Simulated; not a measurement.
# Ab initio melt-quench of B22.5Ba6.7O60.7Si10.1 (178 atoms)

Aim: cool B22.5Ba6.7O60.7Si10.1 (178 atoms) from the melt with forces from DFT, and see what structure freezes in.

Calculated with an electronic-structure code; Kohn-Sham DFT, PBE, PAW (set soft_2), plane waves.

Measured values to set the calculation against. The density of a barium borosilicate glass specimen was measured at room temperature (“Radial Distribution Study of Vitreous Barium Borosilicate”, 1963, PMC5324957): density 3.35 g/cm³; nearest Si–O distance 1.6 Å (by X-ray diffraction, RDF); nearest Ba–O distance 2.8 Å (by X-ray diffraction, RDF); nearest Ba–Ba distance 4.7 Å (by X-ray diffraction, RDF); number of O about Si 4.3 (by X-ray diffraction, RDF peak area).

## 1. The structure

The cell holds 178 atoms: 40 B, 12 Ba, 108 O and 18 Si. Cell: a = 12.883 Å, b = 12.883 Å, c = 12.883 Å, α = 90.0°, β = 90.0°, γ = 90.0°. 178 atoms (40 B, 12 Ba, 108 O, 18 Si) packed at random in a cube at 3.35 g/cm³ and pushed apart as soft spheres, cations and anions kept from their own kind; a start for melting by ab initio MD, not an equilibrated structure. The starting density is a measured one.

What the set-up can't give: Only the Γ point is sampled, in a cell whose shortest periodic width is 13 Å. No spin–orbit coupling is included, so levels derived from the heavy atoms are approximate.

## 2. Single point at the start

The forces at the start show how far the geometry lies from a minimum of this functional.

Contents of input.yaml:

```yaml
crystal:
  lattice:
    - [12.8831, 0.0, 0.0]
    - [0.0, 12.8831, 0.0]
    - [0.0, 0.0, 12.8831]
  atoms:
    - { symbol: B, position: [0.79353, 0.0172, 0.76965] }
    - { symbol: B, position: [0.32389, 0.7809, 0.10943] }
    - { symbol: B, position: [0.80531, 0.76026, 0.12066] }
    - { symbol: B, position: [0.10732, 0.00133, 0.95934] }
    - { symbol: B, position: [0.76338, 0.64085, 0.76929] }
    - { symbol: B, position: [0.83346, 0.05025, 0.59692] }
    - { symbol: B, position: [0.51944, 0.53824, 0.7905] }
    - { symbol: B, position: [0.21698, 0.99364, 0.81192] }
    - { symbol: B, position: [0.41511, 0.63059, 0.37235] }
    - { symbol: B, position: [0.37418, 0.28534, 0.12396] }
    - { symbol: B, position: [0.53176, 0.12707, 0.02691] }
    - { symbol: B, position: [0.74034, 0.05481, 0.44053] }
    - { symbol: B, position: [0.04342, 0.86712, 0.03254] }
    - { symbol: B, position: [0.3329, 0.94232, 0.25593] }
    - { symbol: B, position: [0.03198, 0.11146, 0.53994] }
    - { symbol: B, position: [0.14832, 0.01338, 0.27661] }
    - { symbol: B, position: [0.82196, 0.48017, 0.26019] }
    - { symbol: B, position: [0.26592, 0.0879, 0.39129] }
    - { symbol: B, position: [0.49737, 0.97929, 0.4481] }
    - { symbol: B, position: [0.98771, 0.2776, 0.48016] }
    - { symbol: B, position: [0.21892, 0.88565, 0.57363] }
    - { symbol: B, position: [0.70107, 0.04948, 0.1541] }
    - { symbol: B, position: [0.386, 0.52017, 0.95075] }
    - { symbol: B, position: [0.94176, 0.26055, 0.26207] }
    - { symbol: B, position: [0.69891, 0.32788, 0.17125] }
    - { symbol: B, position: [0.91347, 0.66221, 0.25232] }
    - { symbol: B, position: [0.03624, 0.89976, 0.5799] }
    - { symbol: B, position: [0.36544, 0.2531, 0.34347] }
    - { symbol: B, position: [0.23934, 0.40172, 0.21606] }
    - { symbol: B, position: [0.82599, 0.30089, 0.02098] }
    - { symbol: B, position: [0.67415, 0.39399, 0.97935] }
    - { symbol: B, position: [0.28741, 0.03277, 0.06629] }
    [... 140 atom lines left out ...]
    - { symbol: Si, position: [0.12507, 0.61702, 0.76143] }
    - { symbol: Si, position: [0.80325, 0.77874, 0.46416] }
    - { symbol: Si, position: [0.12041, 0.79573, 0.17843] }
    - { symbol: Si, position: [0.88605, 0.99582, 0.28386] }
    - { symbol: Si, position: [0.1508, 0.65748, 0.03134] }
    - { symbol: Si, position: [0.78939, 0.85836, 0.90831] }
kpoints:
  mp_grid: { grid: [1, 1, 1] }
hamiltonian:
  xc: pbe
scf:
  occupations: { method: fermi_dirac, width: 0.241 }
output:
  forces: true
```

On the command line:

```sh
$ dft run input.yaml --threads 32 --pin off --max-ram 92160MiB --backend cuda --events-out ev --progress --plain --runs-dir out --max-vram 78GiB
```

Numbers of over 12 decimals in the logs are rounded to 6 here.

The program printed:

```text
band count auto-derived: 693 (N_el = 960.0; filled up to band 480; 658 by the electrons, moments and atoms)
Engine: dft, aarch64-unknown-linux-gnu
Pseudopotentials: kind: paw
Pseudopotential: B, paw, valence charge 3, recommended cutoff 420 eV (normal), B.paw
Pseudopotential: Ba, paw, valence charge 10, recommended cutoff 420 eV (normal), Ba.paw
Pseudopotential: O, paw, valence charge 6, recommended cutoff 420 eV (normal), O.paw
Pseudopotential: Si, paw, valence charge 4, recommended cutoff 420 eV (normal), Si.paw
[... 5 lines on functional and potentials left out ...]
device memory: the entry about to start is reckoned to put 5.9 GiB on a device that reports 176.0 GiB free (of which the cap on the GPU budget leaves the run 78.0 GiB)
GPU FFT provider: cuFFT
GPU libraries: cuBLAS 13.8.1, cuFFT 12.4.0, cuSOLVER 12.3.2
GPU matrix products: emulated (plane waves: as basis.precision tells), large ones in fixed point in workspaces of 1.00 GiB
Crystal: 178 atoms, lattice volume = 2138.263 Å³
Basis set: ecut = 420 eV, 41851 PW (Γ), exchange–correlation on 180×180×180 points (8 copies of the dense FFT grid, shifted against one another)
Bands: 693, of which v1, the nominal top of the filled ones, is band 480 counted from 1 (479 counted from 0)
Symmetry: 1 space group operations
Space group: P1 (ITA 1), of the structure as read, at distance tolerance 1.3e-4 Å
k-points: 1
[... 9 lines on functional and potentials left out ...]
Initial density: superposition of atomic densities (neutral atoms: chi_scale 0, normalization atom), corrected by the library's trained network
Initial wavefunctions: pseudopotential atomic-orbital guess
GPU buffer pool allocated for 729000 grid points (all kernels)
GPU transforms: local potential and band sums: pruned to the plane-wave sphere, on 90×90×90
Functional: x = pbe(κ = 0.804, μ = 0.219515), c = pbe(β = 0.066725)
SCF iter   1: F=—  HF=-150080.070769 eV  |F-HF|=—  |Δ(HF+E_count)|=         —  Δρ=2.63e-2  dr2=3.93e1  ethr=1.77e-3  ⟨swp⟩=6.0  Hψ=3117  notcnv=0  defer=25
preconditioner: auto → LDOS  [metal: Δε(μ)=0.022 eV  Ē_g=11.736 eV  σ=0.241 eV  W_gap=0.02  n_scr=460 (ndim 8)  ℏωp=24.7 eV  f_vac=0.022  D(μ)=99.77/eV (n_scr^D=894)  β→1.0]
SCF iter   2: F=—  HF=-150078.520108 eV  |F-HF|=—  |Δ(HF+E_count)|=    1.55e0  Δρ=8.52e-3  dr2=1.22e0  ethr=1.77e-3  ⟨swp⟩=2.0  Hψ=879  notcnv=0  defer=32
SCF iter   3: F=—  HF=-150078.534152 eV  |F-HF|=—  |Δ(HF+E_count)|=   1.40e-2  Δρ=3.42e-3  dr2=3.25e-1  ethr=1.27e-4  ⟨swp⟩=2.0  Hψ=1196  notcnv=0  defer=32
SCF iter   4: F=—  HF=-150078.489526 eV  |F-HF|=—  |Δ(HF+E_count)|=   4.46e-2  Δρ=1.30e-3  dr2=4.24e-2  ethr=3.39e-5  ⟨swp⟩=3.0  Hψ=1188  notcnv=0  defer=32
SCF iter   5: F=—  HF=-150078.485931 eV  |F-HF|=—  |Δ(HF+E_count)|=   3.59e-3  Δρ=4.10e-4  dr2=5.73e-3  ethr=4.42e-6  ⟨swp⟩=1.0  Hψ=658  notcnv=0  defer=32
SCF iter   6: F=—  HF=-150078.486048 eV  |F-HF|=—  |Δ(HF+E_count)|=   1.17e-4  Δρ=1.37e-4  dr2=5.48e-4  ethr=5.97e-7  ⟨swp⟩=2.0  Hψ=812  notcnv=0  defer=32
SCF iter   7: F=—  HF=-150078.487378 eV  |F-HF|=—  |Δ(HF+E_count)|=   1.33e-3  Δρ=4.76e-5  dr2=6.16e-5  ethr=5.70e-8  ⟨swp⟩=2.0  Hψ=1025  notcnv=0  defer=29
SCF iter   8: F=—  HF=-150078.487377 eV  |F-HF|=—  |Δ(HF+E_count)|=   5.19e-7  Δρ=1.52e-5  dr2=6.19e-6  ethr=6.41e-9  ⟨swp⟩=2.0  Hψ=1029  notcnv=0  defer=29
SCF iter   9: F=-150078.487377 eV  HF=-150078.487377 eV  |F-HF|=6.37e-7  |Δ(HF+E_count)|=   1.08e-7  Δρ=5.53e-6  dr2=8.47e-7  ethr=1.04e-10  ⟨swp⟩=4.0  Hψ=2177  notcnv=0
SCF 1 converged in 9 iterations: F = -150078.487377 eV  dr2 = 8.47e-7
  greatest PAW one-centre occupation: 0.959 electrons in one spin orbital (limit 2), on the Ba atom at site 40 (counted from 0), in its partial waves of l = 0
SCF converged after 9 iterations
Free energy (F): -150078.487377 eV
Harris-Foulkes:  -150078.487377 eV  (|F-HF|=6.37e-7)
Internal energy: -150059.969845 eV  (E = F + TS)
E sigma→0 (E₀):  -150069.228611 eV
Entropy (-TS):   -18.517532 eV (-104.031 meV/atom)
Fermi energy:    5.475915 eV
--- Per-component energies (eV) ---
  E_band       = -2276.409599
  E_kinetic    = 22861.545990
  E_local      = -47118.963043  (includes V_loc(G=0)·N_el)
  E_nonlocal   = 6818.182609
  E_hartree    = 16638.808144
  E_xc         = -12018.825804
  E_vxc        = -13840.389038  (∫ρ·V_xc dr)
  E_paw        = -92011.508178  (= ΣΔE_a)
  E_vpaw       = -4274.640339  (= ΣTr[D̂ρ^β])
  E_aug_tail   = 0.248149  (compensation charges beyond the density's cutoff)
  E_ewald      = -45229.457711
  E_smearing   = -18.517532  (= −TS)
  E_closure    = -0.000000  (closes the sum)
  Σ components = -150078.487377   (vs F -150078.487377, Δ=0.00e0)
--- Forces (eV/Å), atoms counted from 1 ---
[... 178 lines of forces left out ...]
  max |Σ_I F_I| component: 8.15e-4 eV/Å
```

The job ended after 1.8 s (1 × NVIDIA GB200 with 32 threads of Arm Neoverse V2, shared host; peak memory 1.4 GiB).

Reading the cycles: dr2 is the Hartree energy of the density residual (eV), the measure of convergence; HF is the Harris–Foulkes estimate of the energy, which meets the free energy F at convergence.

That memory is the host's; the program planned up to 5.9 GiB on the GPU. Forces of this run were stored rounded, and per-atom blocks of the log weren't kept.

Numbers from this run:

* free energy: -150078.4874 eV
* free energy per atom: -843.1376 eV/atom
* SCF cycles: 9
* r.m.s. force component: 2.447 eV/Å
* longest force: 8.364 eV/Å
* Fermi energy: 5.476 eV

The r.m.s. force component of 2.4 eV/Å sets the starting point.

Length of the force by element:

```
element  coordination  atoms  mean length of the force (eV/Å)  spread  least  most
      B           all     40                             4.55    1.60   1.43  7.66
     Ba           all     12                             3.60    1.94  0.875  7.34
      O           all    108                             3.67    1.72  0.291  8.36
     Si           all     18                             3.62    1.80  0.933  6.85
```

## 3. Melting at 2800 K

The random start is held at a high temperature, to make it forget its packing.

Changes to input.yaml since step 2:

```diff
@@ -15 +15,8 @@
   forces: true
+md:
+  timestep: 1.5
+  n_steps: 290
+  ensemble: nvt_langevin
+  temperature: 2800
+  initial_velocities: maxwell_boltzmann
+  seed: 7234
```

The program printed:

```text
Warning: md: disabling space-group detection — thermal motion breaks the input geometry's symmetry, so no spatial operation reduces the k-mesh or symmetrises the density; time reversal is kept, so that k and −k are solved as one point where they differ and the mesh holds both, and exact exchange and, on two spinor components, a DFT+U term hold to it where the run has them: [...]
[...]
Crystal: 178 atoms, lattice volume = 2138.263 Å³
Basis set: ecut = 420 eV, 41851 PW (Γ), exchange–correlation on 180×180×180 points (8 copies of the dense FFT grid, shifted against one another)
Bands: 693, of which v1, the nominal top of the filled ones, is band 480 counted from 1 (479 counted from 0)
Symmetry: 1 space group operations
k-points: 1
[...]
SCF iter   1: F=—  HF=-150080.070781 eV  |F-HF|=—  |Δ(HF+E_count)|=         —  Δρ=2.63e-2  dr2=3.93e1  ethr=1.77e-3  ⟨swp⟩=6.0  Hψ=3117  notcnv=0  defer=25
[...]
SCF iter   2: F=—  HF=-150078.520102 eV  |F-HF|=—  |Δ(HF+E_count)|=    1.55e0  Δρ=8.52e-3  dr2=1.22e0  ethr=1.77e-3  ⟨swp⟩=2.0  Hψ=879  notcnv=0  defer=32
[...]
SCF iter  11: F=-150078.487377 eV  HF=-150078.487377 eV  |F-HF|=9.20e-9  |Δ(HF+E_count)|=  6.69e-10  Δρ=7.28e-7  dr2=1.37e-8  ethr=1.04e-11  ⟨swp⟩=4.0  Hψ=1690  notcnv=0
SCF 1 converged in 11 iterations: F = -150078.487377 eV  dr2 = 1.37e-8
[...]
md step     0: t =     0.00 fs  T =  2784.3 K  F+E_penalty+E_count = -150078.48737749 eV  E_kin = 64.061255 eV  (11 SCF iters)
[... from here on, the SCF cycles and remarks between the steps are left out ...]
md step    15: t =    22.50 fs  T =  7803.0 K  F+E_penalty+E_count = -150226.06320986 eV  E_kin = 179.534159 eV  (16 SCF iters)
md step    33: t =    49.50 fs  T =  6168.7 K  F+E_penalty+E_count = -150240.56080998 eV  E_kin = 141.932092 eV  (15 SCF iters)
md step    51: t =    76.50 fs  T =  5849.4 K  F+E_penalty+E_count = -150273.07498623 eV  E_kin = 134.584114 eV  (15 SCF iters)
md step    69: t =   103.50 fs  T =  5640.5 K  F+E_penalty+E_count = -150301.70307552 eV  E_kin = 129.779227 eV  (13 SCF iters)
md step    87: t =   130.50 fs  T =  5686.9 K  F+E_penalty+E_count = -150328.10557704 eV  E_kin = 130.846665 eV  (16 SCF iters)
md step   105: t =   157.50 fs  T =  5035.9 K  F+E_penalty+E_count = -150344.35592540 eV  E_kin = 115.868542 eV  (13 SCF iters)
md step   123: t =   184.50 fs  T =  4550.2 K  F+E_penalty+E_count = -150360.09719220 eV  E_kin = 104.691280 eV  (13 SCF iters)
md step   141: t =   211.50 fs  T =  4321.4 K  F+E_penalty+E_count = -150374.82363806 eV  E_kin = 99.426843 eV  (13 SCF iters)
md step   159: t =   238.50 fs  T =  3849.7 K  F+E_penalty+E_count = -150380.24549836 eV  E_kin = 88.575350 eV  (12 SCF iters)
md step   177: t =   265.50 fs  T =  3735.0 K  F+E_penalty+E_count = -150393.89367826 eV  E_kin = 85.935356 eV  (12 SCF iters)
md step   195: t =   292.50 fs  T =  3612.9 K  F+E_penalty+E_count = -150406.46370272 eV  E_kin = 83.127579 eV  (12 SCF iters)
md step   213: t =   319.50 fs  T =  3394.8 K  F+E_penalty+E_count = -150407.76695762 eV  E_kin = 78.109456 eV  (13 SCF iters)
md step   228: t =   342.00 fs  T =  3210.9 K  F+E_penalty+E_count = -150415.26734397 eV  E_kin = 73.877261 eV  (11 SCF iters)
md step   231: t =   346.50 fs  T =  3243.9 K  F+E_penalty+E_count = -150416.10441621 eV  E_kin = 74.636894 eV  (12 SCF iters)
md step   234: t =   351.00 fs  T =  3281.3 K  F+E_penalty+E_count = -150417.63909692 eV  E_kin = 75.498153 eV  (12 SCF iters)
md step   237: t =   355.50 fs  T =  3350.5 K  F+E_penalty+E_count = -150420.99389857 eV  E_kin = 77.089017 eV  (10 SCF iters)
md step   240: t =   360.00 fs  T =  3184.5 K  F+E_penalty+E_count = -150416.75087408 eV  E_kin = 73.268803 eV  (13 SCF iters)
md step   243: t =   364.50 fs  T =  3230.7 K  F+E_penalty+E_count = -150417.62181239 eV  E_kin = 74.332512 eV  (10 SCF iters)
md step   246: t =   369.00 fs  T =  3283.7 K  F+E_penalty+E_count = -150419.95620742 eV  E_kin = 75.552724 eV  (11 SCF iters)
md step   249: t =   373.50 fs  T =  3145.0 K  F+E_penalty+E_count = -150417.59015379 eV  E_kin = 72.360349 eV  (12 SCF iters)
md step   252: t =   378.00 fs  T =  3142.0 K  F+E_penalty+E_count = -150418.22560989 eV  E_kin = 72.291490 eV  (12 SCF iters)
md step   255: t =   382.50 fs  T =  3191.1 K  F+E_penalty+E_count = -150419.81199526 eV  E_kin = 73.421847 eV  (11 SCF iters)
md step   258: t =   387.00 fs  T =  3355.6 K  F+E_penalty+E_count = -150424.07756236 eV  E_kin = 77.207116 eV  (14 SCF iters)
[...]
md step   273: t =   409.50 fs  T =  3274.8 K  F+E_penalty+E_count = -150431.82307071 eV  E_kin = 75.347110 eV  (11 SCF iters)
md step   276: t =   414.00 fs  T =  3012.9 K  F+E_penalty+E_count = -150428.46172826 eV  E_kin = 69.322391 eV  (12 SCF iters)
md step   279: t =   418.50 fs  T =  2916.6 K  F+E_penalty+E_count = -150428.58974749 eV  E_kin = 67.106779 eV  (11 SCF iters)
md step   282: t =   423.00 fs  T =  3330.5 K  F+E_penalty+E_count = -150437.24800271 eV  E_kin = 76.628296 eV  (11 SCF iters)
md step   285: t =   427.50 fs  T =  3380.5 K  F+E_penalty+E_count = -150437.23117696 eV  E_kin = 77.779125 eV  (10 SCF iters)
md step   288: t =   432.00 fs  T =  3120.0 K  F+E_penalty+E_count = -150434.01826279 eV  E_kin = 71.784787 eV  (11 SCF iters)
md step   289: t =   433.50 fs  T =  3165.0 K  F+E_penalty+E_count = -150435.08645258 eV  E_kin = 72.821923 eV  (13 SCF iters)
md step   290: t =   435.00 fs  T =  3159.3 K  F+E_penalty+E_count = -150436.83562582 eV  E_kin = 72.689434 eV  (13 SCF iters)
SCF converged after 13 iterations
Free energy (F): -150436.835626 eV
[...]
Internal energy: -150435.073904 eV  (E = F + TS)
E sigma→0 (E₀):  -150435.954765 eV
Entropy (-TS):   -1.761722 eV (-9.897 meV/atom)
Fermi energy:    6.183462 eV
[...]
--- Forces (eV/Å), atoms counted from 1 ---
[... 178 lines of forces left out ...]
  max |Σ_I F_I| component: 7.71e-5 eV/Å
--- MD trajectory: 290 steps, t = 0.0 → 435.0 fs ---
  final state: T = 3159.3 K   F+E_penalty+E_count = -150436.83562582 eV   E_kin = 72.689434 eV
```

Elapsed: 4.7 min, on 1 × NVIDIA GB200 with 32 threads; peak memory 1.5 GiB; 15 min of CPU time.

That memory is the host's.

The program notes that it switched symmetry off.

The trajectory, sampled:

| time (fs) | T (K) | potential (meV/atom) |
| --- | --- | --- |
| 0.0 | 2784 | 0.0 |
| 31.5 | 6727 | -774.4 |
| 58.5 | 6604 | -1014.8 |
| 90.0 | 5332 | -1137.9 |
| 117.0 | 5308 | -1268.6 |
| 148.5 | 5461 | -1478.5 |
| 175.5 | 4629 | -1536.1 |
| 207.0 | 4437 | -1669.0 |
| 234.0 | 3783 | -1695.0 |
| 265.5 | 3735 | -1771.9 |
| 289.5 | 3569 | -1825.3 |
| 319.5 | 3395 | -1849.9 |
| 346.5 | 3244 | -1896.7 |
| 378.0 | 3142 | -1908.6 |
| 405.0 | 3331 | -1989.3 |
| 435.0 | 3159 | -2013.2 |

Mean square displacement from the first frame to the last: B 6.0 Å², Ba 2.6 Å², O 5.2 Å², Si 4.9 Å².

Table of mean square displacement by time lag:

```
time lag (fs)   B (Å²)  Ba (Å²)   O (Å²)  Si (Å²)
          1.5  0.00250   1.8e-4  0.00153   9.9e-4
         10.5   0.0989  0.00846   0.0671   0.0445
         19.5    0.243   0.0285    0.190    0.132
         28.5    0.382   0.0590    0.327    0.238
         37.5    0.504   0.0984    0.464    0.351
         46.5    0.605    0.145    0.595    0.469
         55.5    0.697    0.199    0.721    0.589
         64.5    0.796    0.257    0.842    0.706
         73.5    0.904    0.320    0.958    0.818
         82.5     1.02    0.385     1.07    0.923
         91.5     1.13    0.453     1.18     1.02
        100.5     1.23    0.522     1.29     1.12
        109.5     1.33    0.592     1.40     1.22
        118.5     1.43    0.661     1.52     1.31
        127.5     1.53    0.730     1.63     1.39
        136.5     1.63    0.797     1.74     1.47
        145.5     1.73    0.862     1.85     1.54
        154.5     1.82    0.925     1.96     1.61
        163.5     1.92    0.986     2.07     1.69
        172.5     2.02     1.05     2.18     1.76
        181.5     2.12     1.10     2.28     1.84
        190.5     2.23     1.16     2.39     1.93
        199.5     2.33     1.22     2.49     2.03
        208.5     2.44     1.27     2.59     2.14
        217.5     2.54     1.32     2.69     2.25
```

Over the second half of 435 fs the temperature averages 3521 K, falling from about 3923 to 3225 K (means over the first and last quarter of that half). From first frame to last B has the largest mean square displacement, 6.0 Å² at the end; the farthest move is 5.10 Å. By the end of the lags followed (0.22 ps), the least mobile element has a mean square displacement of 1.3 Å², too little over such short lags to show that the memory of the start is lost. The mean temperature of 3521 K lies well off the 2800 K of the input, so the thermostat hasn't yet brought the run to equilibrium. The run spans 0.43 ps, too short for its means to be equilibrium values.

(Continued in part 2 of 6.)

[Logs are printed without paths, hosts, clocks, repeated set-up lines and the standing remarks that a program may print on its own settings, such as how far it seeks lower states.]

[Hosts, paths, dates, database ids (printed as entryN), source tags and the programs' standing remarks are cut or masked in the printed files.]
